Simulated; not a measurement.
# The substitutional impurity Sc_Al in AlH3 (Fd-3m) at charge −1, part 2 of 2

How does the lattice of AlH3 (Fd-3m) respond to Sc_Al at charge −1, and which states lie at the filling edge? The model is a cell of 64 host atoms with 1 Al taken out and 1 Sc put in.

Plane-wave PAW DFT, PBEsol and r2SCAN; relaxation and single points of a defect supercell at fixed charge in a uniform background.

So far: Starting point; Geometry, PBEsol.

## Step 2: Geometry, PBEsol (continued)

Level of this step: plane-wave PAW DFT, PBEsol; relaxation of all atoms of a defect supercell at fixed charge in a uniform background.

Step by step:

| step | energy less that of the first step (eV) | largest force component (eV/Å) |
| --- | --- | --- |
| 1 | 0.0000 | 2.2443 |
| 2 | -1.8019 | 0.4234 |
| 3 | -1.9495 | 0.0551 |
| 4 | -1.9547 | 0.0356 |
| 5 | -1.9559 | 0.0214 |
| 6 | -1.9573 | 0.0146 |
| 7 | -1.9586 | 0.0187 |
| 8 | -1.9608 | 0.0278 |
| 9 | -1.9637 | 0.0293 |
| 10 | -1.9652 | 0.1164 |
| 11 | -1.9719 | 0.0615 |
| 12 | -1.9801 | 0.0386 |
| 13 | -2.0001 | 0.1031 |
| 14 | -2.0336 | 0.1011 |
| 15 | -2.0532 | 0.1501 |
| 16 | -2.0488 | 0.0809 |
| 17 | -2.0606 | 0.0199 |

Relaxation step 16 was tried and not accepted.

The atoms that moved most (Å, from the sites as typed, ahead of the random displacement, the mean shift of all atoms taken out):

| atom | dx | dy | dz | length |
| --- | --- | --- | --- | --- |
| H34 | 0.712 | -0.422 | -0.423 | 0.930 |
| H20 | 0.352 | 0.508 | -0.269 | 0.674 |
| H27 | 0.347 | -0.284 | 0.475 | 0.653 |
| H63 | -0.402 | -0.033 | -0.066 | 0.409 |
| H43 | 0.253 | 0.139 | 0.035 | 0.291 |
| H59 | 0.068 | -0.200 | -0.196 | 0.289 |
| H58 | -0.046 | 0.263 | 0.104 | 0.287 |
| H51 | 0.254 | 0.036 | 0.121 | 0.284 |

The largest force component ends at 0.0199 eV/Å, within the tolerance of 0.02 eV/Å. The energy fell by 2.06 eV, counted from the randomly displaced start.

Neighbours of Sc3 at the end:

| atom | distance (Å) |
| --- | --- |
| H63 | 1.932 |
| H20 | 1.950 |
| H40 | 1.950 |
| H27 | 1.951 |
| H51 | 1.967 |
| H43 | 1.968 |
| H34 | 2.237 |
| Al6 | 2.978 |
| Al9 | 2.979 |

## Step 3: Single point

Defect states can disperse in a cell of this size, so the energy is taken again at a 2×2×2 shifted mesh, on the relaxed structure. This run also reports how far each state near the gap is spread, and the spin density at the nuclei.

The sampling is now a 2×2×2 shifted mesh.

The input, qm1_M1.point/input.yaml:

```yaml
crystal:
  checkpoint: "../qm1_M1.relax.run"
  host: checkpoint
total_charge: -1
basis:
  ecutwfc: 420
  xc_grid: 2
hamiltonian:
  xc: pbesol
kpoints:
  mp_grid: { grid: [2, 2, 2], shift: [0.5, 0.5, 0.5] }
magnetization:
  spin_polarized: true
  initial_magnetization: 1
  spin_locking: { lock_magnetization: hard }
scf:
  occupations: { method: fermi_dirac, width: 0.01 }
  max_iter: 60
output:
  forces: true
  eigenvalues: true
  charged_corrections:
    epsilon: 3.61
    static_epsilon: 7.73
    defect_position: [0.625, 0.375, 0.375]
  eigenstates: { localisation: true }
  populations: true
  efg: {}
  band_densities: [{ bands: [v1, v1] }, { bands: [c1, c1] }]
  write_density: true
  write_potential: true
  volumetric_format: npy
checkpoint:
  read: "../qm1_M1.relax.run"
  write: "../qm1_M1.point.run"
  compress: false
  write_wavefunctions: false
  write_every: 100000
```

On the command line:

```bash
> dft run input.yaml --threads 4 --pin off --max-ram 7536MiB --backend cpu --events-out ev --progress --plain --runs-dir out
```

Numbers of over 12 decimals in the logs are rounded to 6 here.

Log:

```text
[...]
crystal.checkpoint: the structure is that of <dir>, a `relax` run, at its step 17: its result, under pbesol at a charge of -1 e; 64 atoms read, 1 with a starting moment; crystal.structure_sha256 for this input is
[...]
Crystal: 64 atoms, lattice volume = 734.122 Å³
Basis set: ecut = 420 eV, 14363 PW (Γ), exchange–correlation on 128×128×128 points (8 copies of the dense FFT grid, shifted against one another)
Bands: 117, of which v1, the nominal top of the filled ones, is band 53 counted from 1 (52 counted from 0)
Symmetry: 1 space group operations
[...]
k-points: 4 of 8 (time reversal used)
[...]
Stability of the state it starts from, as read at its close in the collinear treatment: not read negative (Ritz values of 1 − χ₀K, real part plus size of imaginary part, from 0.83 to 1.2, by its mixing steps under no symmetry); [...]
Starting moments: Σ|m| = 1 μB on 1 of 64 sites; this step starts from the density that it was given
[...]
iter 1 solved again at ethr=3.19e-6 eV; its pass at ethr=3.10e-3 eV (dr2=3.35e-3 eV) is discarded
[...]
SCF iter   7: F=-10728.402746 eV  HF=-10728.402746 eV  |F-HF|=3.79e-9  |Δ(HF+E_count)|=   3.04e-8  Δρ=2.10e-7 (↑2.10e-7 ↓1.92e-7)  dr2=2.72e-9  dr2_m=2.55e-11  M=1.000 μB ∫|m|=1.108 μB  ethr=3.66e-11  ⟨swp⟩=7.6  Hψ=3740  notcnv=0
SCF 1 converged in 7 iterations: F = -10728.402746 eV  dr2 = 2.72e-9
[...]
WARN: The input density's exchange-correlation potential varies sharply where the density is thin. Do not read a vacuum level from v_tot or v_xc, or from such a field of the output density. [...]
SCF converged after 7 iterations
[...]
Magnetization: 1.0000 μB (53.0000 up, 52.0000 down)
Absolute magnetization: 1.1062 μB (∫|ρ↑−ρ↓|, with the PAW one-centre terms)
[...]
Per-site moments (μB) at R_I (Å): [(0.000773523, 0.707592), (0.000783914, 0.707836), (0.275635, 0.797137), [... 61 left out ...]
Free energy (F): -10728.402746 eV
[...]
Internal energy: -10728.402746 eV  (E = F + TS)
E sigma→0 (E₀):  -10728.402746 eV
Fermi energy:    2.771119 (↑ 2.773080, ↓ 1.379491) eV
[...]
--- Forces (eV/Å), atoms counted from 1 ---
  atom   1  Al     0.01781340     0.00316123    -0.00928481
  atom   2  Al     0.02255889    -0.01135214     0.00075201
  atom   3  Sc     0.02985557     0.01792643     0.03972559
  [... 5 atoms left out ...]
  atom   9  Al     0.00741568     0.02915013    -0.00139958
  [... 5 atoms left out ...]
  atom  15  Al     0.02177546    -0.02343600    -0.02224241
  [... 4 atoms left out ...]
  atom  20  H     -0.00354622    -0.01879981    -0.00113758
  [... 6 atoms left out ...]
  atom  27  H     -0.00206034     0.00496685    -0.01742214
  [... 6 atoms left out ...]
  atom  34  H      0.00045281     0.01599222     0.00145443
  [... 5 atoms left out ...]
  atom  40  H     -0.01350077     0.00944796     0.00634275
  [... 2 atoms left out ...]
  atom  43  H     -0.01541539    -0.01158132     0.00348430
  [... 7 atoms left out ...]
  atom  51  H     -0.02097790     0.00379008    -0.01169751
  [... 11 atoms left out ...]
  atom  63  H     -0.00992718     0.00091022    -0.00617544
  [... 1 atom left out ...]
  max |Σ_I F_I| component: 6.67e-6 eV/Å
--- PAW observables at the nuclei: V_zz in 10²¹ V/m², potentials from the cell's mean, atoms counted from 1 ---
  [... 4 lines on atoms farther from the defect left out ...]
  atom   3  Sc V_zz =    -1.828020   η = 0.4666   by run symmetry: allowed
            electrostatic potential = -2361.606527 V   contact ρ = 48424.850195 e/Å³   contact ρ_s (e/Å³): all electrons -0.286797, valence +0.192959
  [... 10 lines on atoms farther from the defect left out ...]
  atom   9  Al V_zz =    -1.661998   η = 0.2611   by run symmetry: allowed
[...]
atom  15  Al V_zz =    -1.357794   η = 0.1445   by run symmetry: allowed
[...]
atom  20  H  V_zz =    +0.776742   η = 0.5397   by run symmetry: allowed
[...]
atom  27  H  V_zz =    +0.774784   η = 0.5402   by run symmetry: allowed
[...]
atom  34  H  V_zz =    +0.869538   η = 0.3211   by run symmetry: allowed
[...]
atom  40  H  V_zz =    +0.916460   η = 0.2896   by run symmetry: allowed
[...]
atom  43  H  V_zz =    +1.040790   η = 0.2220   by run symmetry: allowed
[...]
atom  51  H  V_zz =    +1.043935   η = 0.2158   by run symmetry: allowed
[...]
atom  63  H  V_zz =    +0.858830   η = 0.3221   by run symmetry: allowed
[...]
--- Charged-cell corrections in eV (Makov–Payne, q = -1.000 e, ε = 3.610 of the electrons, 7.730 with the ions) ---
[...]
E_corr1          = +0.627283  (monopole, q²α_M/2εL)
  F Makov-Payne    = n/a  (the rows are of the electrons' constant alone; dft place-levels tells what screens the charge)
[...]
--- Band table (eV; the first three rows and the last of 8) ---
[...]
[... further k-points left out ...]
--- Löwdin populations: 64 sites ---
  site symbol       q [e]    m [muB]
     0     Al      2.3462     0.0068
     1     Al      2.3458     0.0068
     2     Sc     10.2484     0.7275
  [... 5 atoms left out ...]
     8     Al      2.4047     0.0066
  [... 5 atoms left out ...]
    14     Al      2.4208     0.0329
  [... 4 atoms left out ...]
    19      H      1.2051    -0.0045
  [... 6 atoms left out ...]
    26      H      1.2051    -0.0048
  [... 6 atoms left out ...]
    33      H      1.1891     0.0004
  [... 5 atoms left out ...]
    39      H      1.2124     0.0030
  [... 2 atoms left out ...]
    42      H      1.2167    -0.0012
  [... 7 atoms left out ...]
    50      H      1.2170    -0.0008
  [... 11 atoms left out ...]
    62      H      1.2317     0.0076
  [... 1 atom left out ...]
  spilling = 0.012770 (of n_electrons = 105.000000)
--- Band densities, each state counted as filled ---
  window                                       electrons  max residual (eV)  cut levels
  bands: [v1, v1]                    1.000000 + 1.000000             4.5e-4           0
  bands: [c1, c1]                    1.000000 + 1.000000             3.7e-4           0
```

Run time: 50 s. Hardware: 4 threads of Arm Neoverse V1, shared host; peak memory 2.1 GiB.

Under PBEsol at a 2×2×2 shifted mesh the largest force component on this structure is 0.04 eV/Å.

States next to the filling edge at the first k-point, on the run's own zero (eigenstates.tsv). The participation number counts the atoms that a state is spread over, of 64; bands count from 0.

| spin | band | energy (eV) | occupation | participation | largest share on | share |
| --- | --- | --- | --- | --- | --- | --- |
| down | 46 | -1.073 | 1.00 | 35.7 | H43 | 0.06 |
| down | 47 | -0.844 | 1.00 | 35.2 | H32 | 0.05 |
| down | 48 | -0.804 | 1.00 | 42.5 | H59 | 0.05 |
| down | 49 | -0.673 | 1.00 | 34.2 | H43 | 0.06 |
| down | 50 | -0.416 | 1.00 | 38.8 | H25 | 0.04 |
| down | 51 | -0.368 | 1.00 | 35.9 | H64 | 0.06 |
| down | 52 | 3.170 | 0.00 | 10.8 | Sc3 | 0.27 |
| down | 53 | 3.276 | 0.00 | 21.5 | Sc3 | 0.18 |
| down | 54 | 3.447 | 0.00 | 45.3 | Sc3 | 0.08 |
| down | 55 | 3.463 | 0.00 | 12.3 | Sc3 | 0.26 |
| down | 56 | 3.484 | 0.00 | 41.2 | Sc3 | 0.07 |
| up | 47 | -0.859 | 1.00 | 35.6 | H32 | 0.05 |
| up | 48 | -0.829 | 1.00 | 42.7 | H59 | 0.05 |
| up | 49 | -0.695 | 1.00 | 34.9 | H51 | 0.05 |
| up | 50 | -0.430 | 1.00 | 38.8 | H25 | 0.04 |
| up | 51 | -0.388 | 1.00 | 36.6 | H64 | 0.06 |
| up | 52 | 2.471 | 1.00 | 5.3 | Sc3 | 0.41 |
| up | 53 | 3.133 | 0.00 | 5.9 | Sc3 | 0.39 |
| up | 54 | 3.373 | 0.00 | 39.5 | Sc3 | 0.10 |
| up | 55 | 3.378 | 0.00 | 39.2 | Sc3 | 0.10 |
| up | 56 | 3.437 | 0.00 | 43.2 | Al16 | 0.06 |
| up | 57 | 3.697 | 0.00 | 39.6 | Al1 | 0.06 |

Under PBEsol at the first k-point of a 2×2×2 shifted mesh, the highest filled state is spin up, spread over 5 of 64 atoms, and the lowest empty one, 0.66 eV above it, is spin up, spread over 6 of 64 atoms.

Löwdin populations of the atoms near the centre, and their excess over far atoms of the same element, which can also hold differences between inequivalent host sites (the log counts sites from 0):

| atom | distance from the centre (Å) | electrons | excess |
| --- | --- | --- | --- |
| Sc3 | 0.18 | 10.248 | - |
| H43 | 1.82 | 1.217 | 0.010 |
| H51 | 1.84 | 1.217 | 0.010 |
| H40 | 1.93 | 1.212 | 0.005 |
| H63 | 1.97 | 1.232 | 0.025 |
| H27 | 2.01 | 1.205 | -0.002 |
| H20 | 2.04 | 1.205 | -0.002 |
| H34 | 2.41 | 1.189 | -0.018 |

The largest moments in the atoms' spheres: Sc3 0.28, H47 0.01, H55 0.01, H24 0.01, H32 0.01, H63 0.00 μB.

Isotropic hyperfine couplings from the contact spin densities (Fermi contact term with core polarisation, no dipolar part), the largest:

| atom | isotope | distance from the centre (Å) | contact spin density (e/Å³) | A (MHz) |
| --- | --- | --- | --- | --- |
| Sc3 | 45Sc | 0.18 | -0.287 | -46.2 |
| Al15 | 27Al | 3.06 | 0.154 | 26.6 |
| H47 | 1H | 3.31 | 0.0322 | 21.3 |
| H55 | 1H | 3.27 | 0.0318 | 21.1 |
| Al4 | 27Al | 6.30 | 0.115 | 19.8 |
| H24 | 1H | 3.47 | 0.0220 | 14.6 |
| H32 | 1H | 3.50 | 0.0217 | 14.4 |
| Al2 | 27Al | 6.25 | 0.0794 | 13.7 |
| Al1 | 27Al | 6.25 | 0.0780 | 13.5 |
| H27 | 1H | 2.01 | -0.0160 | -10.6 |

Spin density in the ac plane at fractional y = 0.375, through the centre, with atoms of Al and Sc within 0.45 Å of it.

Values in e/Å³, 13 rows by 16 columns, each cell a mean:
```
0.00 0.00 0.00 0.00 0.00 0.00 0.00 0.00 0.00 0.00 0.00 0.00 0.00 0.00 0.00 0.00
0.00 0.00 0.00 0.00 0.00 0.00 0.00 0.00 0.00 0.00 0.00 0.00 0.00 0.00 0.00 0.00
0.00 0.00 0.00 0.00 0.00 0.00 0.00 0.00 0.00 0.00 0.00 0.00 0.00 0.00 0.00 0.00
0.00 0.00 0.00 0.00 0.00 0.00 0.00 0.00 0.00 0.00 0.00 0.00 0.00 0.00 0.00 0.00
0.00 0.00 0.00 0.00 0.00 0.00 0.00 0.00 0.00 0.00 0.00 0.00 0.00 0.00 0.00 0.00
0.00 0.00 0.00 0.00 0.00 0.00 0.00 0.00 0.01 0.01 0.00 0.00 0.00 0.00 0.00 0.00
0.00 0.00 0.00 0.00 0.00 0.00 0.00 0.00 0.02 0.02 0.01 0.02 0.01 0.00 0.00 0.00
0.00 0.00 0.00 0.00 0.00 0.01 0.01 0.01 0.03 0.15 0.15 0.06 0.01 0.00 0.00 0.00
0.00 0.00 0.00 0.00 0.00 0.01 0.01 0.03 0.11 0.15 0.14 0.01 0.00 0.00 0.00 0.00
0.00 0.00 0.00 0.00 0.00 0.00 0.01 0.02 0.02 0.01 0.03 0.02 0.01 0.00 0.00 0.00
0.00 0.00 0.00 0.00 0.00 0.00 0.00 0.00 0.00 0.00 0.01 0.01 0.01 0.00 0.00 0.00
0.00 0.00 0.00 0.00 0.00 0.00 0.00 0.00 0.00 0.00 0.00 0.00 0.00 0.00 0.00 0.00
0.00 0.00 0.00 0.00 0.00 0.00 0.00 0.00 0.00 0.00 0.00 0.00 0.00 0.00 0.00 0.00
```
Columns run along a (9.0 Å), rows up along c (9.0 Å). Atoms in or near the plane, at fractional coordinates: Al at (0.12, 0.86), Sc at (0.61, 0.38), Al at (0.39, 0.63), Al at (0.87, 0.13).

Valence density in the ac plane at fractional y = 0.375, through the centre, with atoms of Al and Sc within 0.45 Å of it. It is the smooth field of the valence electrons, not physical close to the nuclei.

Values in e/Å³, 13 rows by 16 columns, each cell a mean:
```
0.4 0.2 0.2 0.2 0.1 0.0 0.0 0.0 0.0 0.0 0.0 0.0 0.1 0.1 0.1 0.3
0.2 0.1 0.1 0.2 0.1 0.0 0.0 0.0 0.0 0.0 0.0 0.0 0.0 0.0 0.0 0.1
0.2 0.1 0.1 0.2 0.2 0.1 0.1 0.1 0.0 0.0 0.0 0.0 0.0 0.0 0.0 0.1
0.1 0.1 0.2 0.3 0.4 0.2 0.2 0.2 0.1 0.0 0.0 0.0 0.0 0.0 0.0 0.0
0.0 0.0 0.1 0.1 0.2 0.1 0.1 0.1 0.2 0.1 0.0 0.0 0.0 0.0 0.0 0.0
0.0 0.0 0.0 0.0 0.1 0.1 0.1 0.2 0.2 0.1 0.1 0.0 0.0 0.0 0.0 0.0
0.0 0.0 0.0 0.0 0.1 0.2 0.3 0.2 0.2 0.5 0.4 0.1 0.1 0.0 0.0 0.0
0.0 0.0 0.0 0.0 0.0 0.1 0.2 0.1 1.1 5.1 4.1 0.6 0.1 0.1 0.0 0.0
0.0 0.0 0.0 0.0 0.0 0.0 0.1 0.1 1.0 4.5 3.7 0.6 0.2 0.1 0.0 0.0
0.1 0.0 0.0 0.0 0.0 0.0 0.0 0.1 0.1 0.3 0.3 0.2 0.3 0.3 0.1 0.1
0.1 0.1 0.0 0.0 0.0 0.0 0.0 0.0 0.0 0.0 0.1 0.1 0.2 0.2 0.1 0.2
0.1 0.1 0.0 0.0 0.0 0.0 0.0 0.0 0.0 0.0 0.0 0.1 0.2 0.1 0.1 0.2
0.3 0.1 0.1 0.1 0.0 0.0 0.0 0.0 0.0 0.0 0.0 0.1 0.1 0.2 0.2 0.3
```
Columns run along a (9.0 Å), rows up along c (9.0 Å). Atoms in or near the plane, at fractional coordinates: Al at (0.12, 0.86), Sc at (0.61, 0.38), Al at (0.39, 0.63), Al at (0.87, 0.13).

Electrostatic potential energy in the ac plane at fractional y = 0.375, through the centre, with atoms of Al and Sc within 0.45 Å of it. With pseudopotentials it is smooth inside the atoms' cores, unlike the true potential.

Values in eV, 13 rows by 16 columns, each cell a mean:
```
 -3 -10 -11  -3   3   5   5   5   6   6   6   5   5   4   3   2
-10 -10  -9 -12   1   4   5   5   5   6   6   6   5   5   5   2
 -5 -14 -14  -7   2   3   3   3   5   5   6   6   6   5   5   3
  3   0   0   1  -1  -7 -11  -6   2   5   5   6   6   6   5   5
  5   5   5   3  -4 -14  -7 -15  -2   4   5   6   6   6   6   6
  6   5   5   4  -1 -12 -13 -11   0   3   4   5   6   6   6   6
  6   5   5   5   4   1  -2   0  -2  -8  -7   1   5   6   6   6
  6   6   6   5   5   4   3   0 -13 -18 -18  -9   3   5   6   6
  5   6   6   6   6   5   4   1 -13 -18 -18  -8   2   5   5   5
  4   5   6   6   6   6   5   4  -1  -6  -5   1   1  -1  -2   2
  2   5   5   5   6   6   6   5   4   3   3   3  -5 -13 -13  -9
  1   5   5   5   5   6   6   6   5   5   5   3  -8 -12  -9 -13
  2   3   3   4   5   5   6   6   5   5   5   4   0  -8  -9  -3
```
Columns run along a (9.0 Å; values clipped at the 3rd and 97th percentile), rows up along c (9.0 Å). Atoms in or near the plane, at fractional coordinates: Al at (0.12, 0.86), Sc at (0.61, 0.38), Al at (0.39, 0.63), Al at (0.87, 0.13).

## Step 4: Single point, r2SCAN

r2SCAN on the same structure is run to see how far the result rests on the functional, though not on the errors that semilocal functionals share; the sampling changes too, to one point at (¼, ¼, ¼), so differences hold both changes.

The sampling is now one point at (¼, ¼, ¼).

The input, qm1_M1.r2scan/input.yaml:

```yaml
crystal:
  checkpoint: "../qm1_M1.relax.run"
  host: checkpoint
total_charge: -1
basis:
  ecutwfc: 500
  xc_grid: 2
hamiltonian:
  xc: r2scan
kpoints:
  mp_grid: { grid: [1, 1, 1], shift: [0.25, 0.25, 0.25] }
magnetization:
  spin_polarized: true
  initial_magnetization: 1
  spin_locking: { lock_magnetization: hard }
scf:
  occupations: { method: fermi_dirac, width: 0.01 }
  max_iter: 60
output:
  forces: true
  eigenvalues: true
  charged_corrections:
    epsilon: 3.61
    static_epsilon: 7.73
    defect_position: [0.625, 0.375, 0.375]
checkpoint:
  write: "../qm1_M1.r2scan.run"
  compress: false
  write_wavefunctions: false
  write_every: 100000
```

Log:

```text
[...]
Warning: This run holds its total moment fixed (magnetization.spin_locking.lock_magnetization: hard) and mixes its density by anderson or broyden (scf.mixing.algorithm, typed or taken by auto). [...]
[...]
Crystal: 64 atoms, lattice volume = 734.122 Å³
Basis set: ecut = 500 eV, 18805 PW (Γ), exchange–correlation on 144×144×144 points (8 copies of the dense FFT grid, shifted against one another)
Bands: 117, of which v1, the nominal top of the filled ones, is band 53 counted from 1 (52 counted from 0)
Symmetry: 1 space group operations
[...]
k-points: 1
[...]
Starting moments: Σ|m| = 1 μB on 1 of 64 sites
[...]
atom   2  Al    -0.02468926    -0.00875662    -0.00931846
  atom   3  Sc     0.20767239    -0.06307417    -0.04590248
  [... 5 atoms left out ...]
  atom   9  Al     0.05673046    -0.05016867     0.03591889
  [... 5 atoms left out ...]
  atom  15  Al    -0.04943710    -0.03207619    -0.03163405
  [... 4 atoms left out ...]
  atom  20  H     -0.18859896     0.07343133     0.07013079
  [... 6 atoms left out ...]
  atom  27  H     -0.18601341     0.07745970     0.07673668
  [... 6 atoms left out ...]
  atom  34  H     -0.06087973     0.09076388     0.07750444
  [... 5 atoms left out ...]
  atom  40  H     -0.15482823     0.15184194     0.15226674
  [... 2 atoms left out ...]
  atom  43  H      0.12832265    -0.22004734    -0.09334616
  [... 7 atoms left out ...]
  atom  51  H      0.12165079    -0.09406296    -0.21773790
  [... 11 atoms left out ...]
  atom  63  H      0.06941885    -0.05942870    -0.06475980
  [... 1 atom left out ...]
  max |Σ_I F_I| component: 2.67e-3 eV/Å
[...]
E_corr1          = +0.627283  (monopole, q²α_M/2εL)
[...]
--- Band table (eV) ---
[...]
[key lines of the parts left out:]
SCF converged after 14 iterations
Magnetization: 1.0000 μB (53.0000 up, 52.0000 down)
Free energy (F): -11013.883548 eV
Fermi energy:    2.957351 (↑ 2.957359, ↓ 1.426902) eV
```

It took 35 s on 4 threads; peak memory 1.8 GiB; 2.3 min of CPU time.

Under r2SCAN at one point at (¼, ¼, ¼) the largest force component on this structure is 0.22 eV/Å, so it isn't at rest in these settings. Filled and empty levels lie 1.12 eV apart, against 0.66 eV under PBEsol at the same k-points.

The largest moments in the atoms' spheres: Sc3 0.30, H47 0.01, H55 0.01, H24 0.01, H32 0.01, H27 0.00 μB.

## Step 5: Outcome

```json
{"charge": "−1", "total moment": "1.00 μB, locked in the input", "energy gained in the first finished relaxation of this state as set up": "2.06 eV, from the randomly displaced start", "largest displacement from the ideal sites (PBEsol)": "0.93 Å", "neighbours of Sc3 (PBEsol)": "H 1.93, H 1.95, H 1.95, H 1.95, H 1.97, H 1.97 Å", "move of Sc3 off its site": "0.17 Å", "highest filled state at the first k-point": "spin up, spread over 5 of 64 atoms", "lowest empty state at the first k-point": "0.66 eV above it, spin up, spread over 6 of 64 atoms", "largest contact hyperfine coupling": "-46 MHz (45Sc, Sc3)"}
```

What this shows: At charge −1 the cell relaxes by 2.06 eV from its start (a figure that depends in part on that start) in its first finished relaxation; after the last one (PBEsol) atoms stand up to 0.93 Å from the ideal sites; at the first k-point the highest filled state is spread over 5 of 64 atoms and the lowest empty one lies 0.66 eV above it. The energy fell by 2.061 eV from the randomly displaced start; against the sites as typed, H34 ends farthest off, by 0.93 Å, once the mean shift is taken out. Keep in mind: PBEsol makes the gap too small and tends to spread out bound carriers.

[Logs are printed without paths, hosts, clocks, repeated set-up lines and the standing remarks that a program may print on its own settings, such as how far it seeks lower states.]

[Hosts, paths, dates, database ids (printed as entryN), source tags and the programs' standing remarks are cut or masked in the printed files.]

[A defect's name tells the site on which it was built; relaxed atoms can leave that site.]

[For some hosts the program warned that the k-mesh of the response run may be too coarse for force constants and the static dielectric constant; such warnings are not shown here.]
